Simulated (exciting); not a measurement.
# AgI: the Ag L₃ edge from the Bethe–Salpeter equation

How far do the exchange and direct terms reshape the Ag L₃ edge of AgI?

Calculated with exciting sodium; X-ray absorption, core-level Bethe-Salpeter equation, exchange and statically screened direct term, Tamm-Dancoff, all-electron LAPW+lo LDA.

**1. Set-up**

It takes space group P2_1/m (No. 11, monoclinic). Conventional cell: a = 4.350 Å, b = 4.396 Å, c = 6.097 Å, α = 90.00°, β = 91.57°, γ = 90.00°. Nearest to I lie 6 Ag at 2.98 to 3.21 Å. Ag has 6 I at 2.98 to 3.21 Å nearest. Farther neighbours and most contacts between anions are not listed.

Coordinates:

```xyz
4
Lattice="4.3498 0.0000 0.0000 0.0000 4.3964 0.0000 -0.1673 0.0000 6.0948" Properties=species:S:1:pos:R:3 pbc="T T T"
I     1.1006    1.0991    4.5184
I     3.0818    3.2973    1.5764
Ag    3.4319    3.2973    4.7341
Ag    0.7505    1.0991    1.3607
```

Differences between curves are given as r.m.s. difference over r.m.s. height.

**2. The self-consistent potential**

The species files are the program's own, with muffin-tin radii set in the input.

File input.xml:

```
<input>
  <title>AgI</title>
  <structure speciespath="." autormt="false" epslat="1.0e-5">
    <crystal>
      <basevect>8.2198815625 0.0000000000 0.0000000000</basevect>
      <basevect>0.0000000000 8.3079295718 0.0000000000</basevect>
      <basevect>-0.3162022032 0.0000000000 11.5175254590</basevect>
    </crystal>
    <species speciesfile="I.xml" rmt="2.300">
      <atom coord="0.2815470000 0.2500000000 0.7413500000"/>
      <atom coord="0.7184530000 0.7500000000 0.2586500000"/>
    </species>
    <species speciesfile="Ag.xml" rmt="2.300">
      <atom coord="0.8188630000 0.7500000000 0.7767440000"/>
      <atom coord="0.1811370000 0.2500000000 0.2232560000"/>
    </species>
  </structure>
  <groundstate do="fromscratch" xctype="LDA_PW" ngridk="4 3 3" rgkmax="7" gmaxvr="14" nempty="8" swidth="0.001" maxscl="100" epsengy="1e-5"/>
</input>
```

Command:

```sh
$ OMP_NUM_THREADS=1 mpirun -n 4 exciting
```

Numbers of over 12 decimals in the logs are rounded to 6 here.

Output:

```text
EXCITING SODIUM started
********************************************************************************
* Ground-state run starting from atomic densities                              *
********************************************************************************
+ Starting initialization                                                      +
[... lattice and species ...]
 Spin treatment                             :    spin-unpolarised
 Number of Bravais lattice symmetries       :       4
[...]
valence-band maximum at    9      0.5000  0.0000  0.3333
     conduction-band minimum at    1      0.0000  0.0000  0.0000
+ Self-consistent loop stopped                                                 +
 STATE.OUT is written
********************************************************************************
* Groundstate module stopped                                                   *
********************************************************************************
 Total time spent (seconds)                 :        80.59
| EXCITING SODIUM stopped                                                      =
[key lines of the parts left out:]
Total energy                               :    -24851.44016718
Fermi energy                               :         0.14782705
```

The job ended after 82 s (4 MPI ranks of Intel Xeon at 2.50GHz (Skylake/Cascade Lake), shared host).

The mesh shows a gap of 0.64 eV. Core levels (Dirac, from the valence top):

```csv
atom,level,energy (eV)
Ag,2s1/2,-3718.4
Ag,2p1/2,-3457.3
Ag,2p3/2,-3282.2
Ag,3s1/2,-677.5
Ag,3p1/2,-573.5
Ag,3p3/2,-542.6
Ag,3d3/2,-357.8
Ag,3d5/2,-351.6
```

**3. A richer basis for the empty states**

Each species file gets more local orbitals, built from u and its energy derivative at 0.15 Ha and u at 0.9 Ha.

input.xml is that of step 2.

File SPECIES.xml, added lines:

```
<lo l="L">  <!-- L = 0, 1, 2 -->
  <wf matchingOrder="0" trialEnergy="0.1500" searchE="false"/>
  <wf matchingOrder="1" trialEnergy="0.1500" searchE="false"/>
  <wf matchingOrder="0" trialEnergy="0.9000" searchE="false"/>
</lo>
```

Command:

```sh
$ OMP_NUM_THREADS=1 mpirun -n 4 exciting
```

Output:

```text
EXCITING SODIUM started
********************************************************************************
* Ground-state run starting from atomic densities                              *
********************************************************************************
+ Starting initialization                                                      +
[... lattice and species ...]
 Spin treatment                             :    spin-unpolarised
 Number of Bravais lattice symmetries       :       4
[...]
valence-band maximum at    9      0.5000  0.0000  0.3333
     conduction-band minimum at    1      0.0000  0.0000  0.0000
+ Self-consistent loop stopped                                                 +
 STATE.OUT is written
********************************************************************************
* Groundstate module stopped                                                   *
********************************************************************************
 Total time spent (seconds)                 :        75.91
| EXCITING SODIUM stopped                                                      =
[key lines of the parts left out:]
Total energy                               :    -24851.44082395
Fermi energy                               :         0.14809578
```

Wall time 78 s (4 MPI ranks).

Against the first ground state the total energy moves by -4 meV an atom and the gap by -0.01 eV.

**4. Screening, kernels and BSE for Ag atom 3**

The absorber has 3 I at 2.98 Å, 1 I at 3.18 Å and 2 I at 3.21 Å (distorted octahedral, site symmetry m).

Changes to input.xml since step 3:

```diff
@@ -17,3 +17,19 @@
   </structure>
-  <groundstate do="fromscratch" xctype="LDA_PW" ngridk="4 3 3" rgkmax="7" gmaxvr="14" nempty="8" swidth="0.001" maxscl="100" epsengy="1e-5"/>
+  <groundstate do="skip" xctype="LDA_PW" ngridk="4 3 3" rgkmax="7" gmaxvr="14" nempty="8" swidth="0.001" maxscl="100" epsengy="1e-5"/>
+  <xs xstype="BSE" ngridk="3 3 2" ngridq="3 3 2" vkloff="0.097 0.273 0.493" rgkmax="7" nempty="43" gqmax="3" lmaxapwwf="5" lmaxemat="3" broad="0.04410" tevout="true">
+    <energywindow intv="120.200 121.817" points="439"/>
+    <screening screentype="full" nempty="72"/>
+    <BSE xas="true" xasspecies="2" xasatom="1" xasedge="L3" bsetype="singlet" nstlxas="1 39"/>
+    <qpointset>
+      <qpoint>0 0 0</qpoint>
+    </qpointset>
+    <plan>
+      <doonly task="xsgeneigvec"/>
+      <doonly task="writepmatxs"/>
+      <doonly task="scrgeneigvec"/>
+      <doonly task="scrwritepmat"/>
+      <doonly task="screen"/>
+      <doonly task="scrcoulint"/>
+    </plan>
+  </xs>
 </input>
```

File input.xml for the exchange start (cutoff and plan only):

```
  gqmax="2"
  <plan>
    <doonly task="exccoulint"/>
  </plan>
```

File input.xml for the last start (plan only):

```
  <plan>
    <doonly task="bse"/>
  </plan>
```

Command:

```sh
$ OMP_NUM_THREADS=1 mpirun -n 4 exciting
$ OMP_NUM_THREADS=1 mpirun -n 4 exciting
$ OMP_NUM_THREADS=4 exciting
```

Output:

```text
| EXCITING SODIUM started for task xsgeneigvec ( 301)                          =
One-shot GS runs for BSE calculations
One-shot GS runs for k+qmt/2 grids
Info(xsgeneigvec): Generating eigenvectors for Q-point      1
Info(xsgeneigvec): Generation of eigenvectors finished
| EXCITING SODIUM started for task writepmatxs ( 320)                          =
Info(writepmatxs): Momentum matrix elements finished
| EXCITING SODIUM started for task scrgeneigvec ( 401)                         =
One-shot GS runs for BSE calculations
One-shot GS runs for k+qmt/2 grids
[...]
Info(setup_bse_block): Setting up RR part of hamiltonian
Info(setup_bse_block): Singlet spin state
Info(bse): Diagonalizing RR Hamiltonian (TDA)
Info(bse): Invoking Lapack routine ZHEEVR
      2808 eigen solutions found in the interval:
         i1=       1 i2=    2808
Info(bse): Writing excition energies and oscillator strengths to text file.
Info(makespectrum_dist): Making spectrum using formula for coupling with time reversed AR basis.
Info(makespectrum_dist): Using formalism for vanishing momentum transfer.
Info(writederived): Writing quantities derived from the macroscopic dielectric function.
Info(bselauncher): Spectrum finished for iqmt=  1
Info(bselauncher): All done for BSE type singlet
```

Elapsed: 17 min, on 4 MPI ranks.

Wall time by task: xsgeneigvec 11 s, writepmatxs 13 s, scrgeneigvec 7.1 s, scrwritepmat 8.3 s, screen 3 min, scrcoulint 2.8 min, exccoulint 9.5 min, bse 32 s.

The Ag L₃ spectrum of Ag atom 3 (energy from the Kohn–Sham onset, core level to the lowest empty state found on the meshes used, 3282.81 eV; the ground-state mesh sets it, and the shifted mesh has its lowest transition 0.85 eV above it; Im ε scaled to the maximum of the singlet run; cut below the end of the band set):

```csv
E (eV),isotropic,ε ∥ x,ε ∥ y,ε ∥ z
-7.5,0.03,0.03,0.03,0.03
-7.0,0.03,0.03,0.03,0.03
-6.5,0.03,0.03,0.03,0.03
-6.0,0.03,0.03,0.04,0.03
-5.5,0.04,0.04,0.04,0.04
-5.0,0.04,0.04,0.04,0.04
-4.5,0.05,0.05,0.05,0.04
-4.0,0.05,0.05,0.05,0.05
-3.5,0.06,0.06,0.06,0.06
-3.0,0.07,0.07,0.07,0.06
-2.5,0.08,0.08,0.08,0.07
-2.0,0.09,0.09,0.10,0.09
-1.5,0.11,0.12,0.12,0.10
-1.0,0.14,0.15,0.16,0.13
-0.5,0.19,0.20,0.21,0.16
0.0,0.25,0.25,0.27,0.21
0.5,0.30,0.30,0.32,0.27
1.0,0.35,0.35,0.36,0.34
1.5,0.39,0.39,0.38,0.39
2.0,0.42,0.43,0.41,0.43
2.5,0.45,0.45,0.43,0.46
3.0,0.48,0.48,0.47,0.51
3.5,0.56,0.55,0.55,0.59
4.0,0.68,0.66,0.67,0.70
4.5,0.78,0.76,0.79,0.80
5.0,0.83,0.81,0.84,0.85
5.5,0.85,0.84,0.84,0.86
6.0,0.85,0.85,0.84,0.85
6.5,0.83,0.85,0.83,0.83
7.0,0.82,0.84,0.82,0.81
7.5,0.83,0.85,0.83,0.81
8.0,0.84,0.87,0.86,0.81
8.5,0.85,0.87,0.87,0.79
9.0,0.84,0.85,0.87,0.78
9.5,0.84,0.86,0.87,0.80
10.0,0.87,0.88,0.89,0.85
10.5,0.91,0.92,0.92,0.90
11.0,0.95,0.94,0.95,0.96
11.5,0.98,0.96,0.97,1.01
12.0,0.99,0.97,0.97,1.03
12.5,0.99,0.97,0.96,1.04
13.0,0.99,0.97,0.96,1.04
13.5,1.00,0.98,0.97,1.04
14.0,1.00,0.99,0.98,1.02
14.5,1.00,0.99,1.00,1.01
15.0,0.99,0.98,1.01,0.99
15.5,0.97,0.95,0.99,0.95
16.0,0.92,0.91,0.94,0.89
16.5,0.85,0.87,0.86,0.83
17.0,0.79,0.82,0.78,0.77
17.5,0.74,0.76,0.73,0.73
18.0,0.72,0.73,0.71,0.71
18.5,0.71,0.72,0.71,0.70
19.0,0.71,0.72,0.71,0.69
```

Maxima (height): 5.7 eV (0.85), 8.2 eV (0.85) and 14.5 eV (1.00).

The Hamiltonian has 2808 rows. The lowest groups of eigenvalues and the brightest ones, on the scale above (the program counts from the shifted mesh's onset, 0.85 eV higher). Core spinors bring spin-forbidden partners, so dark means forbidden by spin or by symmetry, and the shifted mesh splits states that symmetry would keep together:

```csv
energy (eV),states within 10 meV,relative strength
0.238,4,1.00
0.558,4,0.042
0.690,4,0.30
0.939,4,0.017
0.957,4,0.065
1.003,4,0.100
4.462,4,0.85
4.639,4,0.59
7.613,4,0.47
9.880,4,0.50
10.712,6,0.63
11.487,8,0.47
```

**5. Independent particles**

Changes to input.xml since step 4:

```diff
@@ -21,3 +21,3 @@
     <screening screentype="full" nempty="72"/>
-    <BSE xas="true" xasspecies="2" xasatom="1" xasedge="L3" bsetype="singlet" nstlxas="1 39"/>
+    <BSE xas="true" xasspecies="2" xasatom="1" xasedge="L3" bsetype="IP" nstlxas="1 39"/>
     <qpointset>
@@ -26,8 +26,3 @@
     <plan>
-      <doonly task="xsgeneigvec"/>
-      <doonly task="writepmatxs"/>
-      <doonly task="scrgeneigvec"/>
-      <doonly task="scrwritepmat"/>
-      <doonly task="screen"/>
-      <doonly task="scrcoulint"/>
+      <doonly task="bse"/>
     </plan>
```

Command:

```sh
$ OMP_NUM_THREADS=4 exciting
```

Output:

```text
| EXCITING SODIUM started for task bse ( 445)                                  =
Info(bselauncher): Init time:    2.723450
Info(bselauncher): Setting up and diagonalizing BSE Hamiltonian.
Info(bselauncher): Using momentum transfer vectors from list :   1 to  1
Info(bselauncher): Distributing qmt-points over   1 processes.
Info(bselauncher): BSE type: IP
Info(bselauncher): Momentum transfer list index: iqmt=  1
Info(bselauncher): Momentum transfer: vqmtl=   0.000   0.000   0.000
Info(bse): Inspecting occupations...
Info(setranges_modxs): Number of non-reduced k-points:       18
[...]
highest unoccupied state:  75
  Opening gap with a scissor of:      0.000/H      0.000/eV
Info(select_transitions): Number of participating transitions:    2808
Info(bse): Selecting transitions...
Info(bse):bsegap (eV):  3283.660738
Info(bse): IP requested, nothing much to do
Info(bse): Writing excition energies and oscillator strengths to text file.
Info(makespectrum_dist): Making spectrum using formula for coupling with time reversed AR basis.
Info(makespectrum_dist): Using formalism for vanishing momentum transfer.
Info(writederived): Writing quantities derived from the macroscopic dielectric function.
Info(bselauncher): Spectrum finished for iqmt=  1
Info(bselauncher): All done for BSE type IP
```

Wall time 4.5 s (4 threads).

Maxima (height): 16.1 eV (1.07). The spectrum differs from the singlet run by 20 % r.m.s. Moving the earlier curve by +2.0 eV leaves 9 %. The highest maximum lies at 16.1 eV (1.07), against 14.5 eV (1.00).

**6. Exchange alone**

Changes to input.xml since step 5:

```diff
@@ -21,3 +21,3 @@
     <screening screentype="full" nempty="72"/>
-    <BSE xas="true" xasspecies="2" xasatom="1" xasedge="L3" bsetype="IP" nstlxas="1 39"/>
+    <BSE xas="true" xasspecies="2" xasatom="1" xasedge="L3" bsetype="RPA" nstlxas="1 39"/>
     <qpointset>
```

Command:

```sh
$ OMP_NUM_THREADS=4 exciting
```

Output:

```text
| EXCITING SODIUM started for task bse ( 445)                                  =
Info(bselauncher): Init time:    2.429134
Info(bselauncher): Setting up and diagonalizing BSE Hamiltonian.
Info(bselauncher): Using momentum transfer vectors from list :   1 to  1
Info(bselauncher): Distributing qmt-points over   1 processes.
Info(bselauncher): BSE type: RPA
Info(bselauncher): Momentum transfer list index: iqmt=  1
Info(bselauncher): Momentum transfer: vqmtl=   0.000   0.000   0.000
Info(bse): Inspecting occupations...
Info(setranges_modxs): Number of non-reduced k-points:       18
[...]
Info(setup_bse_block): Setting up RR part of hamiltonian
Info(setup_bse_block): Using RPA approximation
Info(bse): Diagonalizing RR Hamiltonian (TDA)
Info(bse): Invoking Lapack routine ZHEEVR
      2808 eigen solutions found in the interval:
         i1=       1 i2=    2808
Info(bse): Writing excition energies and oscillator strengths to text file.
Info(makespectrum_dist): Making spectrum using formula for coupling with time reversed AR basis.
Info(makespectrum_dist): Using formalism for vanishing momentum transfer.
Info(writederived): Writing quantities derived from the macroscopic dielectric function.
Info(bselauncher): Spectrum finished for iqmt=  1
Info(bselauncher): All done for BSE type RPA
```

Elapsed: 63 s, on 4 threads.

Maxima (height): 16.1 eV (1.07). The spectrum is that of the independent-particle run within 1 %.

**7. Shipped basis**

Changed against the first singlet run: added local orbitals (Ha) from 0.9 to none.

Changes to input.xml since step 6:

```diff
@@ -19,5 +19,5 @@
   <xs xstype="BSE" ngridk="3 3 2" ngridq="3 3 2" vkloff="0.097 0.273 0.493" rgkmax="7" nempty="43" gqmax="3" lmaxapwwf="5" lmaxemat="3" broad="0.04410" tevout="true">
-    <energywindow intv="120.200 121.817" points="439"/>
+    <energywindow intv="120.201 121.818" points="439"/>
     <screening screentype="full" nempty="72"/>
-    <BSE xas="true" xasspecies="2" xasatom="1" xasedge="L3" bsetype="RPA" nstlxas="1 39"/>
+    <BSE xas="true" xasspecies="2" xasatom="1" xasedge="L3" bsetype="singlet" nstlxas="1 39"/>
     <qpointset>
@@ -26,3 +26,8 @@
     <plan>
-      <doonly task="bse"/>
+      <doonly task="xsgeneigvec"/>
+      <doonly task="writepmatxs"/>
+      <doonly task="scrgeneigvec"/>
+      <doonly task="scrwritepmat"/>
+      <doonly task="screen"/>
+      <doonly task="scrcoulint"/>
     </plan>
```

File input.xml for the exchange start (cutoff and plan only):

```
  gqmax="2"
  <plan>
    <doonly task="exccoulint"/>
  </plan>
```

File input.xml for the last start (plan only):

```
  <plan>
    <doonly task="bse"/>
  </plan>
```

Command:

```sh
$ OMP_NUM_THREADS=1 mpirun -n 4 exciting
$ OMP_NUM_THREADS=1 mpirun -n 4 exciting
$ OMP_NUM_THREADS=4 exciting
```

Output:

```text
| EXCITING SODIUM started for task xsgeneigvec ( 301)                          =
One-shot GS runs for BSE calculations
One-shot GS runs for k+qmt/2 grids
Info(xsgeneigvec): Generating eigenvectors for Q-point      1
Info(xsgeneigvec): Generation of eigenvectors finished
| EXCITING SODIUM started for task writepmatxs ( 320)                          =
Info(writepmatxs): Momentum matrix elements finished
| EXCITING SODIUM started for task scrgeneigvec ( 401)                         =
One-shot GS runs for BSE calculations
One-shot GS runs for k+qmt/2 grids
[...]
Info(setup_bse_block): Setting up RR part of hamiltonian
Info(setup_bse_block): Singlet spin state
Info(bse): Diagonalizing RR Hamiltonian (TDA)
Info(bse): Invoking Lapack routine ZHEEVR
      2808 eigen solutions found in the interval:
         i1=       1 i2=    2808
Info(bse): Writing excition energies and oscillator strengths to text file.
Info(makespectrum_dist): Making spectrum using formula for coupling with time reversed AR basis.
Info(makespectrum_dist): Using formalism for vanishing momentum transfer.
Info(writederived): Writing quantities derived from the macroscopic dielectric function.
Info(bselauncher): Spectrum finished for iqmt=  1
Info(bselauncher): All done for BSE type singlet
```

The job ended after 16 min (4 MPI ranks).

Against the singlet run the r.m.s. difference is 16 %. The highest maximum lies at 11.9 eV (0.83), against 14.5 eV (1.00). The linearised basis grows poor far above its energy parameter.

```csv
E (eV),first run,this run
-8.0,0.03,0.02
-7.0,0.03,0.03
-6.0,0.03,0.03
-5.0,0.04,0.04
-4.0,0.05,0.05
-3.0,0.07,0.06
-2.0,0.09,0.09
-1.0,0.14,0.13
0.0,0.25,0.23
1.0,0.35,0.33
2.0,0.42,0.40
3.0,0.48,0.45
4.0,0.68,0.62
5.0,0.83,0.77
6.0,0.85,0.77
7.0,0.82,0.74
8.0,0.84,0.75
9.0,0.84,0.73
10.0,0.87,0.75
11.0,0.95,0.80
12.0,0.99,0.83
13.0,0.99,0.82
14.0,1.00,0.81
15.0,0.99,0.80
16.0,0.92,0.74
17.0,0.79,0.63
18.0,0.72,0.56
19.0,0.71,0.53
```

**8. From independent particles to the full kernel**

| level | curve passes 0.15 (eV) | highest maximum (eV) | its height |
| --- | --- | --- | --- |
| IP | 0.4 | 16.1 | 1.07 |
| RPA | 0.4 | 16.1 | 1.07 |
| singlet | -0.9 | 14.5 | 1.00 |

| E (eV) | IP | RPA | singlet |
| --- | --- | --- | --- |
| -7.0 | 0.02 | 0.02 | 0.03 |
| -6.0 | 0.03 | 0.03 | 0.03 |
| -5.0 | 0.03 | 0.03 | 0.04 |
| -4.0 | 0.04 | 0.04 | 0.05 |
| -3.0 | 0.05 | 0.05 | 0.07 |
| -2.0 | 0.06 | 0.06 | 0.09 |
| -1.0 | 0.08 | 0.08 | 0.14 |
| 0.0 | 0.13 | 0.13 | 0.25 |
| 1.0 | 0.21 | 0.21 | 0.35 |
| 2.0 | 0.31 | 0.31 | 0.42 |
| 3.0 | 0.34 | 0.34 | 0.48 |
| 4.0 | 0.40 | 0.40 | 0.68 |
| 5.0 | 0.56 | 0.56 | 0.83 |
| 6.0 | 0.65 | 0.65 | 0.85 |
| 7.0 | 0.67 | 0.67 | 0.82 |
| 8.0 | 0.69 | 0.69 | 0.84 |
| 9.0 | 0.73 | 0.73 | 0.84 |
| 10.0 | 0.75 | 0.75 | 0.87 |
| 11.0 | 0.80 | 0.80 | 0.95 |
| 12.0 | 0.87 | 0.87 | 0.99 |
| 13.0 | 0.91 | 0.91 | 0.99 |
| 14.0 | 0.97 | 0.97 | 1.00 |
| 15.0 | 1.03 | 1.03 | 0.99 |
| 16.0 | 1.07 | 1.07 | 0.92 |
| 17.0 | 1.03 | 1.03 | 0.79 |
| 18.0 | 0.92 | 0.92 | 0.72 |
| 19.0 | 0.87 | 0.87 | 0.71 |

**9. Results**

```json
{
 "absorber and edge": "Ag L₃, atom 3",
 "surroundings": "3 I at 2.98 Å, 1 I at 3.18 Å and 2 I at 3.21 Å (distorted octahedral, site symmetry m)",
 "first bright state": "0.24 eV from the Kohn–Sham onset, on this mesh",
 "highest maximum": "14.5 eV",
 "cost of the BSE run": "17 min on 4 MPI ranks of Intel Xeon at 2.50GHz (Skylake/Cascade Lake), shared host; the last task ran on as many threads"
}
```

Is a core exciton bound? Undecided on this mesh: the first bright state (over 5 % of the brightest) lies at 0.24 eV from the Kohn–Sham onset and at -0.61 eV from the lowest bare transition of its own mesh. Changing the added local orbitals (Ha) from 0.9 to none alters the spectrum by 16 % r.m.s. Exchange alone changes the independent-particle spectrum by 0.0 % r.m.s. A mesh of 18 points doesn't converge binding energies, and fine structure above the first lines is partly noise of the mesh. Exchange and the short-range direct term aren't converged in the kernel cutoff. The zero comes from the unshifted 4×3×3 ground-state mesh; it is exact only where the band minimum lies on that mesh. The conduction states carry no spin here, so the exchange coupling to the spinor core hole is only partly held. This core level is treated alone, with no coupling to its spin–orbit partner. The Kohn–Sham onset, 3283 eV, is no photon energy (tabulated edge of the element: 3351 eV): the scale needs a rigid shift. Bands and screening come from semilocal DFT, whose small gap overscreens. Vibrations and energy-dependent lifetimes are left out. The structure is a Materials Project entry, computed there, and may be a hypothetical form.

[Banner, clock and machine lines of the logs are left out without a mark of their own.]

[Logs are printed without paths, hosts, clocks, repeated set-up lines and the standing remarks that a program may print on its own settings, such as how far it seeks lower states.]

[Hosts, paths, dates, database ids (printed as entryN), source tags and the programs' standing remarks are cut or masked in the printed files.]
